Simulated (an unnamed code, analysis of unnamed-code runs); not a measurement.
# vanadium_Li (+1) in a 64-atom cell of LiCl (Fm-3m), part 2 of 2

How does the lattice of LiCl (Fm-3m) respond to vanadium_Li at charge +1, and which states lie at the filling edge? The model is a cell of 64 host atoms with 1 Li taken out and 1 V put in.

unnamed code; plane-wave PAW DFT, PBE; relaxation and single points of a defect supercell at fixed charge in a uniform background.

So far: The starting structure; Geometry, PBE.

### Step 3. Single point

Level of this step: plane-wave PAW DFT, PBE; single point of a charged defect supercell on the structure relaxed with PBE (unnamed code).

This run also reports how far each state near the gap is spread, and the spin density at the nuclei.

Contents of qp1_M1.point/input.yaml:

```yaml
crystal:
  checkpoint: "../qp1_M1.relax_smeared.run"
  host: checkpoint
total_charge: 1
basis:
  ecutwfc: 420
  xc_grid: 2
hamiltonian:
  xc: pbe
kpoints:
  mp_grid: { grid: [1, 1, 1] }
magnetization:
  spin_polarized: true
  initial_magnetization: 1
  spin_locking: { lock_magnetization: hard }
scf:
  occupations: { method: fermi_dirac, width: 0.01 }
  max_iter: 80
output:
  forces: true
  eigenvalues: true
  charged_corrections:
    epsilon: 2.95
    static_epsilon: 15.37
    defect_position: [0.5, 0.5, 0.5]
  eigenstates: { localisation: true }
  populations: true
  efg: {}
  band_densities: [{ bands: [v1, v1] }, { bands: [c1, c1] }]
  write_density: true
  write_potential: true
  volumetric_format: npy
checkpoint:
  read: "../qp1_M1.relax_smeared.run"
  write: "../qp1_M1.point.run"
  compress: false
  write_wavefunctions: false
  write_every: 100000
```

Started as:

```sh
dft run input.yaml --threads 4 --pin off --max-ram 7536MiB --backend cpu --events-out ev --progress --plain --runs-dir out
```

Numbers of over 12 decimals in the logs are rounded to 6 here.

The log of the run:

```text
[...]
crystal.checkpoint: the structure is that of <dir>, a `relax` run, at its step 4: its result, under pbe at a charge of 1 e; 64 atoms read, 1 with a starting moment; crystal.structure_sha256 for this input is
[...]
Crystal: 64 atoms, lattice volume = 1091.453 Å³
Basis set: ecut = 420 eV, 21367 PW (Γ), exchange–correlation on 144×144×144 points (8 copies of the dense FFT grid, shifted against one another)
Bands: 229, of which v1, the nominal top of the filled ones, is band 165 counted from 1 (164 counted from 0)
Symmetry: 1 space group operations
[...]
k-points: 1
[...]
Stability of the state it starts from, as read at its close in the collinear treatment: not read negative (Ritz values of 1 − χ₀K, real part plus size of imaginary part, from 0.024 to 0.39, by its mixing steps under no symmetry); [...]
Starting moments: Σ|m| = 1 μB on 1 of 64 sites; this step starts from the density that it was given
[...]
SCF iter   1: F=—  HF=-43919.639139 eV  |F-HF|=—  |Δ(HF+E_count)|=         —  Δρ=6.46e-7 (↑6.46e-7 ↓5.36e-7)  dr2=1.90e-8  dr2_m=4.19e-10  M=1.000 μB ∫|m|=1.896 μB  β_m=0.30  ethr=1.83e-11  ⟨swp⟩=4.0  Hψ=1097  notcnv=0
[...]
SCF iter   2: F=-43919.639139 eV  HF=-43919.639139 eV  |F-HF|=1.53e-10  |Δ(HF+E_count)|=   3.33e-9  Δρ=2.33e-7 (↑2.33e-7 ↓2.32e-7)  dr2=1.50e-9  dr2_m=2.81e-10  M=1.000 μB ∫|m|=1.896 μB  ethr=5.78e-12  ⟨swp⟩=7.0  Hψ=1916  notcnv=0
SCF 1 converged in 2 iterations: F = -43919.639139 eV  dr2 = 1.50e-9
[...]
SCF converged after 2 iterations
[...]
Magnetization: 1.0000 μB (165.0000 up, 164.0000 down)
Absolute magnetization: 2.1331 μB (∫|ρ↑−ρ↓|, with the PAW one-centre terms)
[...]
Per-site moments (μB) at R_I (Å): [(-1.5458591702970293e-6, 1.064688), (-9.352331967788768e-6, 1.054839), (6.7700501733787425e-6, 1.055051), [... 61 left out ...]
Free energy (F): -43919.639139 eV
[...]
Internal energy: -43919.639139 eV  (E = F + TS)
E sigma→0 (E₀):  -43919.639139 eV
Fermi energy:    5.713688 (↑ 5.520178, ↓ 5.916765) eV
[...]
--- Forces (eV/Å), atoms counted from 1 ---
  atom   1  Li    -0.00072770    -0.00330480     0.00304504
  atom   2  Li     0.00129623     0.00028478     0.00002323
  [... 28 atoms left out ...]
  atom  31  Cl    -0.00188235    -0.00034340     0.00107842
  [... 2 atoms left out ...]
  atom  34  Li     0.00117587     0.00012218     0.00146902
  [... 9 atoms left out ...]
  atom  44  Li     0.00080619    -0.00125689    -0.00165258
  [... 1 atom left out ...]
  atom  46  Cl    -0.00096739     0.00159637    -0.00082821
  [... 4 atoms left out ...]
  atom  51  Li     0.00422514     0.00177575    -0.00038745
  [... 1 atom left out ...]
  atom  53  Cl    -0.00448910    -0.00209357     0.00192260
  [... 3 atoms left out ...]
  atom  57  V     -0.00175431     0.00471329     0.00201607
  [... 3 atoms left out ...]
  atom  61  Cl     0.00079856    -0.00060387    -0.00200606
  atom  62  Cl    -0.00019006    -0.00314967     0.00047406
  atom  63  Cl     0.00501981    -0.00257117    -0.00372499
  [... 1 atom left out ...]
  max |Σ_I F_I| component: 1.64e-4 eV/Å
--- PAW observables at the nuclei: V_zz in 10²¹ V/m², potentials from the cell's mean, atoms counted from 1 ---
  [... 60 lines on atoms farther from the defect left out ...]
  atom  31  Cl V_zz =    +5.625835   η = 0.0021   by run symmetry: allowed
            electrostatic potential = -1772.750830 V   contact ρ = 24093.370895 e/Å³   contact ρ_s (e/Å³): all electrons -0.057825, valence -0.051313
  [... 4 lines on atoms farther from the defect left out ...]
  atom  34  Li V_zz =    -0.021079   η = 0.1682   by run symmetry: allowed
[...]
atom  44  Li V_zz =    -0.021137   η = 0.1412   by run symmetry: allowed
[...]
atom  46  Cl V_zz =    +5.645690   η = 0.0103   by run symmetry: allowed
[...]
atom  51  Li V_zz =    -0.020758   η = 0.1548   by run symmetry: allowed
[...]
atom  53  Cl V_zz =    +5.646391   η = 0.0079   by run symmetry: allowed
[...]
atom  57  V  V_zz =    -0.223846   η = 0.0364   by run symmetry: allowed
[...]
atom  61  Cl V_zz =    +5.625960   η = 0.0129   by run symmetry: allowed
[...]
atom  62  Cl V_zz =    +5.630221   η = 0.0099   by run symmetry: allowed
[...]
atom  63  Cl V_zz =    +5.636575   η = 0.0005   by run symmetry: allowed
[...]
--- Charged-cell corrections in eV (Makov–Payne, q = +1.000 e, ε = 2.950 of the electrons, 15.370 with the ions) ---
[...]
E_corr1          = +0.672568  (monopole, q²α_M/2εL)
  F Makov-Payne    = n/a  (the rows are of the electrons' constant alone; dft place-levels tells what screens the charge)
[...]
--- Band table (eV) ---
[...]
--- Löwdin populations: 64 sites ---
  site symbol       q [e]    m [muB]
     0     Li      2.3213     0.0000
     1     Li      2.3234    -0.0000
  [... 28 atoms left out ...]
    30     Cl      7.5134     0.0128
  [... 2 atoms left out ...]
    33     Li      2.3256    -0.0010
  [... 9 atoms left out ...]
    43     Li      2.3257     0.0010
  [... 1 atom left out ...]
    45     Cl      7.5113    -0.0071
  [... 4 atoms left out ...]
    50     Li      2.3257     0.0010
  [... 1 atom left out ...]
    52     Cl      7.5115    -0.0071
  [... 3 atoms left out ...]
    56      V     12.1768     0.9846
  [... 3 atoms left out ...]
    60     Cl      7.5114    -0.0071
    61     Cl      7.5117    -0.0071
    62     Cl      7.5133     0.0128
  [... 1 atom left out ...]
  spilling = 0.005444 (of n_electrons = 329.000000)
--- Band densities, each state counted as filled ---
  window                                       electrons  max residual (eV)  cut levels
  bands: [v1, v1]                    1.000000 + 1.000000             1.4e-4           2
  bands: [c1, c1]                    1.000000 + 1.000000             1.4e-4           1
```

Wall time 15 s (4 threads of Arm Neoverse V2, shared host); peak memory 1.6 GiB.

States next to the filling edge at the first k-point, on the run's own zero (eigenstates.tsv). The participation number counts the atoms that a state is spread over, of 64; bands count from 0.

| spin | band | energy (eV) | occupation | participation | largest share on | share |
| --- | --- | --- | --- | --- | --- | --- |
| down | 158 | 1.593 | 1.00 | 18.3 | Cl16 | 0.08 |
| down | 159 | 1.593 | 1.00 | 18.4 | Cl23 | 0.07 |
| down | 160 | 1.794 | 1.00 | 34.5 | Cl5 | 0.04 |
| down | 161 | 1.794 | 1.00 | 34.5 | Cl22 | 0.04 |
| down | 162 | 1.795 | 1.00 | 34.5 | Cl7 | 0.04 |
| down | 163 | 5.200 | 1.00 | 1.4 | V57 | 0.85 |
| down | 164 | 6.641 | 0.00 | 1.5 | V57 | 0.82 |
| down | 165 | 6.641 | 0.00 | 1.5 | V57 | 0.82 |
| down | 166 | 6.957 | 0.00 | 1.7 | V57 | 0.76 |
| down | 167 | 7.192 | 0.00 | 1.7 | V57 | 0.76 |
| down | 168 | 8.047 | 0.00 | 62.3 | Li25 | 0.02 |
| up | 159 | 1.593 | 1.00 | 11.0 | Cl23 | 0.11 |
| up | 160 | 1.793 | 1.00 | 34.3 | Cl7 | 0.04 |
| up | 161 | 1.794 | 1.00 | 34.6 | Cl5 | 0.04 |
| up | 162 | 1.794 | 1.00 | 34.6 | Cl22 | 0.04 |
| up | 163 | 4.806 | 1.00 | 1.4 | V57 | 0.85 |
| up | 164 | 4.806 | 1.00 | 1.4 | V57 | 0.85 |
| up | 165 | 6.228 | 0.00 | 1.4 | V57 | 0.83 |
| up | 166 | 6.585 | 0.00 | 1.7 | V57 | 0.76 |
| up | 167 | 6.825 | 0.00 | 1.7 | V57 | 0.76 |
| up | 168 | 8.031 | 0.00 | 61.7 | V57 | 0.02 |
| up | 169 | 8.534 | 0.00 | 53.4 | Li25 | 0.03 |

Under PBE at the zone centre alone, the highest filled state is spin down, spread over 1 of 64 atoms, and the lowest empty one, 1.03 eV above it, is spin up, spread over 1 of 64 atoms.

Valence electrons by atom (Löwdin), nearest atoms first, with the excess over far atoms of the same element, which can also hold differences between inequivalent host sites (the log counts sites from 0):

| atom | distance from the centre (Å) | electrons | excess |
| --- | --- | --- | --- |
| V57 | 0.01 | 12.177 | - |
| Cl46 | 2.48 | 7.511 | -0.101 |
| Cl53 | 2.48 | 7.511 | -0.101 |
| Cl63 | 2.48 | 7.513 | -0.099 |
| Cl31 | 2.49 | 7.513 | -0.099 |
| Cl61 | 2.49 | 7.511 | -0.101 |
| Cl62 | 2.49 | 7.512 | -0.101 |
| Li51 | 3.72 | 2.326 | 0.003 |

The largest moments in the atoms' spheres: V57 0.81, Cl63 0.01, Cl31 0.01, Cl46 -0.01, Cl61 -0.01, Cl62 -0.01 μB.

Contact couplings A = (2/3) μ0 ge μB gN μN ρs / (2S h), for each element's most abundant magnetic isotope:

| atom | isotope | distance from the centre (Å) | contact spin density (e/Å³) | A (MHz) |
| --- | --- | --- | --- | --- |
| V57 | 51V | 0.01 | -0.749 | -130.6 |
| Cl63 | 35Cl | 2.48 | -0.0580 | -3.8 |
| Cl31 | 35Cl | 2.49 | -0.0578 | -3.8 |
| Li42 | 7Li | 3.72 | -0.00335 | -0.9 |
| Li50 | 7Li | 3.72 | -0.00334 | -0.9 |
| Li58 | 7Li | 3.73 | -0.00333 | -0.9 |
| Li34 | 7Li | 3.72 | -0.00328 | -0.8 |
| Li59 | 7Li | 3.72 | 0.00302 | 0.8 |
| Li51 | 7Li | 3.72 | 0.00301 | 0.8 |
| Li60 | 7Li | 3.72 | 0.00301 | 0.8 |

Spin density in the ac plane at fractional y = 0.500, through the centre, with atoms of Li and Cl and V within 0.45 Å of it.

Ten even steps from '0' (0.0 e/Å³) to '9' (1.0 e/Å³), each cell a mean:
```
00000000000000000000000000000
00000000000000000000000000000
00000000000000000000000000000
00000000000000000000000000000
00000000000000000000000000000
00000000000000000000000000000
00000000000000000000000000000
00000000000000000000000000000
00000000000000000000000000000
00000000000000000000000000000
00000000000015243000000000000
00000000000007993000000000000
00000000000017574000000000000
00000000000012012000000000000
00000000000000000000000000000
00000000000000000000000000000
00000000000000000000000000000
00000000000000000000000000000
00000000000000000000000000000
00000000000000000000000000000
00000000000000000000000000000
00000000000000000000000000000
00000000000000000000000000000
00000000000000000000000000000
```
Columns run along a (10.3 Å), rows up along c (10.3 Å). Atoms in or near the plane, at fractional coordinates: Li at (0.00, 0.00), Li at (0.24, 0.24), Cl at (0.00, 0.25), Cl at (0.25, 0.00), Li at (0.00, 0.50), Li at (0.24, 0.76), Cl at (0.00, 0.75), Cl at (0.26, 0.50), Li at (0.50, 0.00), Li at (0.76, 0.24), Cl at (0.50, 0.26), Cl at (0.75, 0.00), V at (0.50, 0.50), Li at (0.76, 0.76) and more.

Valence density in the ac plane at fractional y = 0.500, through the centre, with atoms of Li and Cl and V within 0.45 Å of it. It is the smooth field of the valence electrons, not physical close to the nuclei.

Ten steps, logarithmic in the rise over the least value, from '_' (0 e/Å³) to '@' (14 e/Å³), each cell a mean:
```
##==____::==++==++==::..__==##**::__..--++==++++--..__..**
..______..--======--..______..________::======--::________
..________..::::::..____________________..::::..________..
--::..__________________..::::::..__________________..::--
++==--..____==++--____..--==++++==::____..==++::__..::==++
--++==::__::##%%**____::==++--==++--..__--##%%++__..--++==
==++==::__..++**==____::==++====++--..__..++**--__..--++++
====::..______________..--==++++==::________________::--==
::::..________....______..::----::..______....________..::
__________..------::..__..::--::........------::..________
==..____..--++++++==::..--**####==::::--++++++==::______--
%%++____::==++--==++--::==%%@@@@**::::==++--==++--..__::##
##==____..==++==++++--::==##@@%%**::::==++==++++--..__..**
..______..::======--::..::==++==--....::======--..________
....______....::::..____..::::::..____....::::..________..
----::________________..::--====--..________________..::--
++++--..____::--..____..--++++++==--..____::--..__..::==++
::++==::__::##%%++____::==++::==++--..__--##%%++__..--++==
==++==::__..**##++____::--++++++==--..__::**##==__..--==++
====::..____..::________::--====--..______....______..--==
::....______......________........________....________..::
__________::------::..________________..::----::..________
==..____..--++++++==::____..==--____..--==++++==::..____--
%%++____::==++::==++--..__++%%##--__::==++----++--..__::##
```
Columns run along a (10.3 Å), rows up along c (10.3 Å). Atoms in or near the plane, at fractional coordinates: Li at (0.00, 0.00), Li at (0.24, 0.24), Cl at (0.00, 0.25), Cl at (0.25, 0.00), Li at (0.00, 0.50), Li at (0.24, 0.76), Cl at (0.00, 0.75), Cl at (0.26, 0.50), Li at (0.50, 0.00), Li at (0.76, 0.24), Cl at (0.50, 0.26), Cl at (0.75, 0.00), V at (0.50, 0.50), Li at (0.76, 0.76) and more.

Electrostatic potential energy in the ac plane at fractional y = 0.500, through the centre, with atoms of Li and Cl and V within 0.45 Å of it. With pseudopotentials it is smooth inside the atoms' cores, unlike the true potential.

Ten even steps from '_' (-48 eV) to '@' (7 eV), each cell a mean:
```
==**%%@@@@**..__..++@@@@%%**====##@@@@%%--____--%%@@@@##++
%%%%@@@@@@@@**++**%%@@@@@@%%%%%%@@@@@@@@##++++##@@@@@@@@%%
@@@@@@@@@@@@@@@@@@@@@@@@@@@@@@@@@@@@@@@@@@@@@@@@@@@@@@@@@@
%%@@@@@@@@@@@@@@@@@@@@@@@@@@%%@@@@@@@@@@@@@@@@@@@@@@@@@@%%
::++%%@@@@%%**++##@@@@@@%%++--==##@@@@@@%%**++##@@@@@@##--
__..**@@@@##--::==%%@@@@**..____--%%@@@@**--::++%%@@%%--__
__::**@@@@%%++==**%%@@@@**..____--%%@@@@##++==**@@@@%%==__
++**@@@@@@@@%%%%%%@@@@@@%%**--==##@@@@@@@@%%%%@@@@@@@@%%++
@@@@@@@@@@@@@@@@@@@@@@@@@@@@%%%%@@@@@@@@@@@@@@@@@@@@@@@@@@
@@@@@@@@@@@@%%%%%%@@@@@@@@%%####%%@@@@@@%%%%%%@@@@@@@@@@@@
**##@@@@@@%%==::--**@@@@##==--==++%%@@%%==::--**@@@@@@%%**
::++%%@@@@**..____--%%%%++--++====##%%**..____--%%@@@@##--
==**%%@@@@##::____==%%%%**--======##@@##::____==%%@@@@##++
%%%%@@@@@@@@##++++%%@@@@%%**==++##@@@@@@##++**%%@@@@@@@@%%
@@@@@@@@@@@@@@@@@@@@@@@@@@%%%%%%@@@@@@@@@@@@@@@@@@@@@@@@@@
##%%@@@@@@@@@@@@@@@@@@@@@@%%####%%@@@@@@@@@@@@@@@@@@@@@@%%
::==%%@@@@%%##**##@@@@@@##--....++%%@@@@%%##**%%@@@@@@**::
__..**@@@@##==--++%%@@@@**..____--%%@@@@**----++%%@@%%--__
__::##@@@@##==--++%%@@@@##--__..++%%@@@@##==--**%%@@%%++..
++##@@@@@@@@%%##%%@@@@@@@@%%**##%%@@@@@@@@####%%@@@@@@%%**
@@@@@@@@@@@@@@@@@@@@@@@@@@@@@@@@@@@@@@@@@@@@@@@@@@@@@@@@@@
@@@@@@@@@@@@%%%%%%@@@@@@@@@@@@@@@@@@@@@@@@%%%%@@@@@@@@@@@@
**##@@@@@@##==::--##@@@@@@##****%%@@@@%%++::::++@@@@@@%%**
::++%%@@@@++______==%%@@%%++::--##@@@@##..____::##@@@@##--
```
Columns run along a (10.3 Å; values clipped at the 3rd and 97th percentile), rows up along c (10.3 Å). Atoms in or near the plane, at fractional coordinates: Li at (0.00, 0.00), Li at (0.24, 0.24), Cl at (0.00, 0.25), Cl at (0.25, 0.00), Li at (0.00, 0.50), Li at (0.24, 0.76), Cl at (0.00, 0.75), Cl at (0.26, 0.50), Li at (0.50, 0.00), Li at (0.76, 0.24), Cl at (0.50, 0.26), Cl at (0.75, 0.00), V at (0.50, 0.50), Li at (0.76, 0.76) and more.

From the caveats of place-levels on the PBE run of this state at the zone centre alone, each cut to its opening words:

- charge +1 (1 μB): its only k-point is the zone centre, where a defect's energies can be off by tenths of an eV or more
- charge +1 (1 μB): flagged: stability check not made

### Step 4. What came out

```json
{
 "charge": "+1",
 "total moment": "1.00 μB, locked in the input",
 "energy over the lowest state of this charge, uncorrected": "0.81 eV",
 "energy gained in the first finished relaxation of this state as set up": "0.55 eV, from the randomly displaced start",
 "largest displacement from the ideal sites": "0.09 Å",
 "neighbours of V57": "Cl 2.48, Cl 2.48, Cl 2.48, Cl 2.48, Cl 2.48, Cl 2.48 Å",
 "move of V57 off its site": "0.00 Å",
 "highest filled state at the first k-point": "spin down, spread over 1 of 64 atoms",
 "lowest empty state at the first k-point": "1.03 eV above it, spin up, spread over 1 of 64 atoms",
 "largest moment in an atom's sphere": "0.81 μB on V57",
 "largest contact hyperfine coupling": "-131 MHz (51V, V57)"
}
```

At charge +1 the cell relaxes by 0.55 eV from its start (a figure that depends in part on that start) in its first finished relaxation; after the last one (PBE) atoms stand up to 0.09 Å from the ideal sites; at the first k-point the highest filled state is spread over 1 of 64 atoms and the lowest empty one lies 1.03 eV above it. place-levels (PBE) holds charge +1 at 3 μB (lowest) and 1 μB (0.81 eV over the lowest). Another run of this charge, with another spin or start, lies 0.81 eV lower under PBE at the zone centre alone, so this is not the ground state. The energy fell by 0.550 eV from the randomly displaced start; against the sites as typed, Cl61 ends farthest off, by 0.09 Å, once the mean shift is taken out. Keep in mind: sampling at the zone centre alone can move energies of charged and open-shell states by tenths of an eV or more in cells of this size; PBE makes the gap too small and tends to spread out bound carriers.

[Logs are printed without paths, hosts, clocks, repeated set-up lines and the standing remarks that a program may print on its own settings, such as how far it seeks lower states.]

[Hosts, paths, dates, database ids (printed as entryN), source tags and the programs' standing remarks are cut or masked in the printed files.]

[A defect's name tells the site on which it was built; relaxed atoms can leave that site.]

[For some hosts the program warned that the k-mesh of the response run may be too coarse for force constants and the static dielectric constant; such warnings are not shown here.]
